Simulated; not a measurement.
# Phonons of Ti3AlC (Pm-3m) against volume, part 2 of 2

Wanted: mode Grüneisen parameters of Ti3AlC (Pm-3m).

DFT PBEsol, scalar-relativistic, plane waves, PAW; PAW set soft_1.

So far, highest frequency on the path or at a solved wavevector (cm⁻¹): step 2 (phonons on a q mesh) 709.

## (4) Phonons at the other volume, volume ratio 0.97

The phonons are repeated at this volume on the same k and q meshes.

input.yaml reads:

```yaml
crystal:
  lattice:
    - [4.0980980609, 0.0, 0.0]
    - [0.0, 4.0980980609, 0.0]
    - [0.0, 0.0, 4.0980980609]
  atoms:
    - { symbol: Ti, position: [0.5, 0.5, 0.0] }
    - { symbol: Ti, position: [0.5, 0.0, 0.5] }
    - { symbol: Ti, position: [0.0, 0.5, 0.5] }
    - { symbol: Al, position: [0.0, 0.0, 0.0] }
    - { symbol: C, position: [0.5, 0.5, 0.5] }
kpoints:
  mp_grid: { grid: [8, 8, 8] }
hamiltonian:
  xc: pbesol
  pseudopotentials: { kind: paw, paw: { folder: soft_1 }, xc_functional: pbe }
scf:
  occupations: { method: methfessel_paxton, width: 0.2 }
output:
  eigenvalues: true
phonons:
  method: dfpt
  qmesh: [4, 4, 4]
  temperatures: { t_max: 1000, t_step: 50 }
  qpath:
    path:
      - [[0.0, 0.0, 0.0], [0.0, 0.5, 0.0], [0.5, 0.5, 0.0], [0.0, 0.0, 0.0], [0.5, 0.5, 0.5], [0.0, 0.5, 0.0]]
      - [[0.5, 0.5, 0.5], [0.5, 0.5, 0.0]]
    npoints: 10
```

Command:

```bash
$ dft run input.yaml --threads 4 --pin off --max-ram 10240MiB --backend cpu --events-out ev --progress --plain --runs-dir out
```

Numbers of over 12 decimals in the logs are rounded to 6 here.

What it wrote:

```text
[...]
Crystal: 5 atoms, lattice volume = 68.825 Å³
Basis set: ecut = 420 eV, 1357 PW (Γ), exchange–correlation on 60×60×60 points (8 copies of the dense FFT grid, shifted against one another)
Bands: 27, of which v1, the nominal top of the filled ones, is band 22 counted from 1 (21 counted from 0)
Symmetry: 48 space group operations
k-points: 35 of 512
[...]
SCF iter   1: F=—  HF=-8198.400185 eV  |F-HF|=—  |Δ(HF+E_count)|=         —  Δρ=8.93e-2  dr2=8.89e0  ethr=3.10e-3  ⟨swp⟩=4.6  Hψ=3323  notcnv=0
[...]
SCF iter  10: F=-8196.110311 eV  HF=-8196.110311 eV  |F-HF|=1.82e-12  |Δ(HF+E_count)|=  8.55e-11  S|Δr|=    0.00e0  Δρ=8.95e-8  dr2=5.54e-12  ethr=1.00e-12  ⟨swp⟩=4.6  Hψ=4171  notcnv=0
SCF 1 converged in 10 iterations: F = -8196.110311 eV  dr2 = 5.54e-12
[...]
NSCF: frozen V_eff on 35 k-points
[...]
SCF converged after 10 iterations
[...]
Free energy (F): -8196.110311 eV
[...]
Internal energy: -8196.111510 eV  (E = F + TS)
E sigma→0 (E₀):  -8196.110611 eV
Entropy (-TS):   0.001199 eV (0.240 meV/atom)
Fermi energy:    12.962655 eV
[...]
--- Band table (eV; the first three rows and the last of 35) ---
  k-point 0: bands = [... 18 lower, 11.1098, 11.3249, 11.3249, 11.3249, 14.4489, 14.4489, 14.4489, 15.2490, ... 1 higher]
  k-point 1: bands = [... 18 lower, 11.2912, 11.3831, 11.4420, 11.4420, 14.3524, 14.3660, 14.3697, 14.3697, ... 1 higher]
  k-point 2: bands = [... 18 lower, 11.4671, 11.4671, 11.5400, 11.5829, 13.7790, 14.1045, 14.3805, 14.3805, ... 1 higher]
  k-point 34: bands = [... 18 lower, 11.4684, 11.4684, 13.0426, 13.0426, 13.0426, 13.4524, 13.4524, 13.4524, ... 1 higher]
[...]
ASR residual: 3.309e-5 → 0.000e0 eV/Å²; symmetrization residual: 1.868e-6 eV/Å²
  ASR residual per site (eV/Å²): 3.31e-5 3.31e-5 3.31e-5 8.15e-6 1.05e-5
[...]
--- Phonons (arbitrary-q DFPT): 10 irreducible q on the 4×4×4 mesh ---
[...]
interpolated dispersion: 62 rows × 15 modes
[...]
```

Elapsed: 12 min, on 4 threads of Arm Neoverse V2, shared host; peak memory 2.5 GiB; 48 min of CPU time.

Numbers from this step:

| Quantity | Value |
| --- | --- |
| sum-rule residual before enforcement | 3.31e-5 eV/Å² |
| lowest frequency on the path | -31.76 cm⁻¹ |
| highest frequency on the path or at a solved wavevector | 742.5 cm⁻¹ |
| highest optical mode at the zone centre (no LO-TO term) | 742.5 cm⁻¹ |
| lowest optical zone-centre mode | 232.8 cm⁻¹ |
| lowest mode on the q mesh (acoustic modes at Γ apart) | -31.76 cm⁻¹ |

Frequencies (cm⁻¹) solved at each irreducible wavevector; negative means imaginary. Frequencies by wavevector, by row:

```
q in reciprocal lattice units  star  mode 1  mode 2  mode 3  mode 4  mode 13  mode 14  mode 15
                        0 0 0     1       0       0       0   232.8    742.5    742.5    742.5
                     0 0 0.25     6      95      95   142.2     232    717.9    736.5    736.5
                     0 0 -0.5     3   170.6   170.6   171.6   195.8    683.3      731      731
                  0 0.25 0.25    12   105.1   125.6   178.6   209.5    709.3    711.3    731.4
                  0 0.25 -0.5    12   104.2   172.7   173.1   177.1    675.7    704.2    725.3
                  0 -0.5 -0.5     3   -31.8   133.6   133.6   196.3    668.7    668.7    720.8
               0.25 0.25 0.25     8   122.6   122.6   197.9   200.8      703    706.3    706.3
               0.25 0.25 -0.5    12     105   152.7   164.9   182.8    671.9      701    702.1
               0.25 -0.5 -0.5     6    82.3   137.9   137.9   181.6      670      670    700.2
               -0.5 -0.5 -0.5     1     122     122     122   183.3    673.6    673.6    673.6
```

The highest optical mode at the zone centre (no LO-TO term) is 742.5 cm⁻¹, +33.2 cm⁻¹ against the base run.

## (5) Relaxing at another volume, volume ratio 1.03

The volume is scaled by 1.03 and held; symmetry leaves nothing to relax, so this is a single point. The modes can then be followed against volume.

input.yaml, the sections that differ from step 4:

```yaml
crystal:
  lattice:
    - [4.1809102323, 0.0, 0.0]
    - [0.0, 4.1809102323, 0.0]
    - [0.0, 0.0, 4.1809102323]
  atoms:
    - { symbol: Ti, position: [0.5, 0.5, 0.0] }
    - { symbol: Ti, position: [0.5, 0.0, 0.5] }
    - { symbol: Ti, position: [0.0, 0.5, 0.5] }
    - { symbol: Al, position: [0.0, 0.0, 0.0] }
    - { symbol: C, position: [0.5, 0.5, 0.5] }
output:
  forces: true
  stress: true
  eigenvalues: true
# kpoints, hamiltonian, scf: as in step 4
# phonons: removed
```

What it wrote:

```text
[...]
Crystal: 5 atoms, lattice volume = 73.082 Å³
Basis set: ecut = 420 eV, 1365 PW (Γ), exchange–correlation on 60×60×60 points (8 copies of the dense FFT grid, shifted against one another)
Bands: 27, of which v1, the nominal top of the filled ones, is band 22 counted from 1 (21 counted from 0)
Symmetry: 48 space group operations
[...]
k-points: 35 of 512
[...]
k-point 0: bands = [... 18 lower, 10.3159, 10.5932, 10.5932, 10.5932, 13.4682, 13.4682, 13.4682, 14.2102, ... 1 higher]
  k-point 1: bands = [... 18 lower, 10.4969, 10.6475, 10.6607, 10.6607, 13.3815, 13.3865, 13.3940, 13.3940, ... 1 higher]
  k-point 2: bands = [... 18 lower, 10.6744, 10.6744, 10.7935, 10.8099, 12.8260, 13.1579, 13.4026, 13.4026, ... 1 higher]
  k-point 34: bands = [... 18 lower, 10.5928, 10.5928, 12.1664, 12.1664, 12.1664, 12.5466, 12.5466, 12.5466, ... 1 higher]
[key lines of the parts left out:]
SCF converged after 8 iterations
Free energy (F): -8196.113766 eV
Fermi energy:    12.097983 eV
P = ⅓ Tr σ = -4.5425 GPa (-45.425 kbar)
```

It took 1.1 s on 4 threads; peak memory 0.39 GiB.

This step gave:

```
pressure        : -4.543 GPa
volume per atom : 14.62 Å³
```

The run ends at a pressure of -4.54 GPa.

## (6) Phonons at the other volume, volume ratio 1.03

The phonons are repeated at this volume on the same k and q meshes.

Edit input.yaml of step 5 so:

```diff
@@ -19,4 +19,11 @@
 output:
-  forces: true
-  stress: true
   eigenvalues: true
+phonons:
+  method: dfpt
+  qmesh: [4, 4, 4]
+  temperatures: { t_max: 1000, t_step: 50 }
+  qpath:
+    path:
+      - [[0.0, 0.0, 0.0], [0.0, 0.5, 0.0], [0.5, 0.5, 0.0], [0.0, 0.0, 0.0], [0.5, 0.5, 0.5], [0.0, 0.5, 0.0]]
+      - [[0.5, 0.5, 0.5], [0.5, 0.5, 0.0]]
+    npoints: 10
```

What it wrote:

```text
[...]
Crystal: 5 atoms, lattice volume = 73.082 Å³
Basis set: ecut = 420 eV, 1365 PW (Γ), exchange–correlation on 60×60×60 points (8 copies of the dense FFT grid, shifted against one another)
Bands: 27, of which v1, the nominal top of the filled ones, is band 22 counted from 1 (21 counted from 0)
Symmetry: 48 space group operations
k-points: 35 of 512
[...]
--- Phonons (arbitrary-q DFPT): 10 irreducible q on the 4×4×4 mesh ---
[...]
interpolated dispersion: 62 rows × 15 modes
[...]
zero-point energy: 0.282809 eV/cell   skipped modes (ω ≤ 0): 3   left out of the sums: 4.88e-5 of the cell's modes: C_V's classical limit lies that fraction below 3 k_B per atom; for a crystal, a wire or a layer, F and S can be off by more, and a phonons.interpolated_qmesh denser along its periods is the remedy for the sampling
[key lines of the parts left out:]
SCF converged after 11 iterations
Free energy (F): -8196.113766 eV
Fermi energy:    12.098001 eV
```

Wall time 12 min (4 threads); peak memory 2.7 GiB; 48 min of CPU time.

This step gave:

```
sum-rule residual before enforcement                       : 2.31e-5 eV/Å²
lowest frequency on the path                               : 0 cm⁻¹
highest frequency on the path or at a solved wavevector    : 677.4 cm⁻¹
mean frequency                                             : 304.1 cm⁻¹
Debye temperature (second moment)                          : 658 K
logarithmic mean frequency                                 : 259.2 cm⁻¹
highest optical mode at the zone centre (no LO-TO term)    : 677.4 cm⁻¹
lowest optical zone-centre mode                            : 219.0 cm⁻¹
lowest mode on the q mesh (acoustic modes at Γ apart)      : 5.99 cm⁻¹
zero-point energy per atom                                 : 56.56 meV
heat capacity at 300 K                                     : 20.47 J/(mol atoms K)
vibrational entropy at 300 K                               : 22.10 J/(mol atoms K)
edges of the widest gap between branches, on path and mesh : 398.7, 617.4 cm⁻¹
```

The highest optical mode at the zone centre (no LO-TO term) is 677.4 cm⁻¹, -31.9 cm⁻¹ against the base run.

## (7) Grüneisen parameters

The Grüneisen parameter of a mode is minus the logarithmic change of its frequency with volume, −d ln ω / d ln V; weighted by heat capacity it gives the expansion.

This step gave:

```
bulk modulus : 164 GPa
```

The phonon branches at the labelled points (cm⁻¹):

```
    point  branch 1  branch 2  branch 3  branch 4  branch 12  branch 13  branch 14  branch 15
        Γ         0         0         0       227        268        709        709        709
  halfway        92        92       137       227        301        687        704        704
        X       165       165       166       190        364        657        698        698
  halfway       104       168       169       172        370        649        674        693
        M       -21       134       134       192        386        643        643        689
  halfway       103       122       171       203        309        679        681        698
        Γ         0         0         0       227        268        709        709        709
  halfway       120       120       192       193        319        673        676        676
        R       122       122       122       181        419        648        648        648
  halfway       105       150       160       178        375        646        671        672
        X       165       165       166       190        364        657        698        698
jump to R       122       122       122       181        419        648        648        648
  halfway        84       137       137       177        394        644        644        670
        M       -21       134       134       192        386        643        643        689
```

The same for volume x 0.97:

```
point  branch 1  branch 2  branch 3  branch 4  branch 12  branch 13  branch 14  branch 15
    Γ         0         0         0       233        277        742        742        742
    X       171       171       172       196        384        683        731        731
    M       -32       134       134       196        407        669        669        721
    Γ         0         0         0       233        277        742        742        742
    R       122       122       122       183        441        674        674        674
    X       171       171       172       196        384        683        731        731
    R       122       122       122       183        441        674        674        674
    M       -32       134       134       196        407        669        669        721
```

The same for volume x 1.03:

```
point  branch 1  branch 2  branch 3  branch 4  branch 12  branch 13  branch 14  branch 15
    Γ         0         0         0       219        259        677        677        677
    X       160       160       160       185        345        631        667        667
    M         6       134       134       188        366        617        617        658
    Γ         0         0         0       219        259        677        677        677
    R       121       121       121       179        399        623        623        623
    X       160       160       160       185        345        631        667        667
    R       121       121       121       179        399        623        623        623
    M         6       134       134       188        366        617        617        658
```

## (8) Results

| Item | Value |
| --- | --- |
| bulk modulus | 164 GPa |

No expansion is given, because modes are imaginary at one volume or more. The highest optical mode at Γ goes from 742 to 677 cm⁻¹ as the cell grows, a Grüneisen parameter of 1.53. Branches are matched by rank, so values near crossings are rough. With no gap, or one that is small against the smearing, the frequencies hang on the k mesh and the smearing, most of all near Kohn anomalies. The phonon runs are without spin polarisation, although the cell has an odd electron count. The PAW files were made for PBE and serve the other functionals too.

[Logs are printed without paths, hosts, clocks, repeated set-up lines and the standing remarks that a program may print on its own settings, such as how far it seeks lower states.]

[Hosts, paths, dates, database ids (printed as entryN), source tags and the programs' standing remarks are cut or masked in the printed files.]
